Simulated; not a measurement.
## Hf (P6_3/mmc, 2 atoms in the cell): pressure against volume, fitted and tested on a withheld row

System: Hf (P6_3/mmc, 2 atoms in the cell), 2 Hf in the cell. From the study “Phonons of Hf (P6_3/mmc, 2 atoms in the cell) against volume”.

Method: DFT LDA, scalar-relativistic, plane waves, PAW; PAW set soft_1. Settings shared by all rows: cutoff 420 eV, 15×15×8 k-mesh. Spin-orbit coupling is left out, which can matter for the heavy elements here. The PAW files were made for PBE; the program adapts parts of them to the functional of the run, but their partial waves stay those of PBE, an approximation that was not tested in this session. Only the zone centre was solved, so an instability at another wavevector cannot show here.

Each row is one cell with its response, relaxed at fixed volume as far as symmetry leaves anything free; energies are extrapolated to zero smearing, and E0 is that at rest; shape and atoms are relaxed in each cell where symmetry leaves them free; all runs use 15×15×8 k points and Methfessel-Paxton smearing of 0.2 eV.

Results; the value marked ? is withheld:

```
volume (Å³/atom)  pressure (GPa)
          18.746               ?
          19.162           11.54
          19.579            8.27
          19.995            5.27
          20.412            2.52
           20.62            1.23
          20.828            0.00
          21.245           -2.31
          21.662           -4.43
          22.078           -6.37
```

Q: What pressure should the row at volume = 18.746 Å³/atom hold? Fit a suitable law to the other rows.

**Law.** The bulk modulus is B = −dP/d ln V, and it changes with volume, so the pressure is fitted as a parabola in u = ln(V/20.62). In symbols, P = c0 + c1 u + c2 u², with pressure in GPa.

**Fit.** Least squares on 9 rows gives c0 = 1.2319, c1 = -125.239 and c2 = 207.183.

```
volume (Å³/atom)          u  computed     fit  computed − fit
          19.162  -0.073332     11.54  11.530           0.010
          19.579  -0.051804      8.27   8.276          -0.006
          19.995  -0.030779      5.27   5.283          -0.013
          20.412  -0.010139      2.52   2.523          -0.003
           20.62          0      1.23   1.232          -0.002
          20.828   0.010037      0.00  -0.004           0.004
          21.245    0.02986     -2.31  -2.323           0.013
          21.662   0.049298     -4.43  -4.439           0.009
          22.078    0.06832     -6.37  -6.357          -0.013
```

At V = 20.62, where u = 0, the slope gives B = −dP/d ln V = 125 GPa. The fit crosses zero pressure at u = 0.01, V = 20.83 Å³/atom.

**Prediction.** At volume = 18.746 Å³/atom, u = -0.095281, so the law predicts 15.046 GPa. The computed value is 15.10 GPa, 0.054 above the prediction (0.4 % of it). The row lies beyond the fitted rows, so this is an extrapolation. The miss is 6 times the rms residual of the fit, 0.009.

Wall times in the study that this comes from, which may hold more runs than are used here (LDA, Hf, 2 atoms, k-mesh 15×15×8, cutoff 420 eV), all on 4 threads of Intel Xeon at 2.60GHz (Ice Lake), shared host:

| run | runs | wall time |
| --- | --- | --- |
| cell relaxation | 11 | 7.7 to 14 s each |
| DFPT phonons | 10 | 26 to 28 s each |

[Logs are printed without paths, hosts, clocks, repeated set-up lines and the standing remarks that a program may print on its own settings, such as how far it seeks lower states.]

[Hosts, paths, dates, database ids (printed as entryN), source tags and the programs' standing remarks are cut or masked in the printed files.]
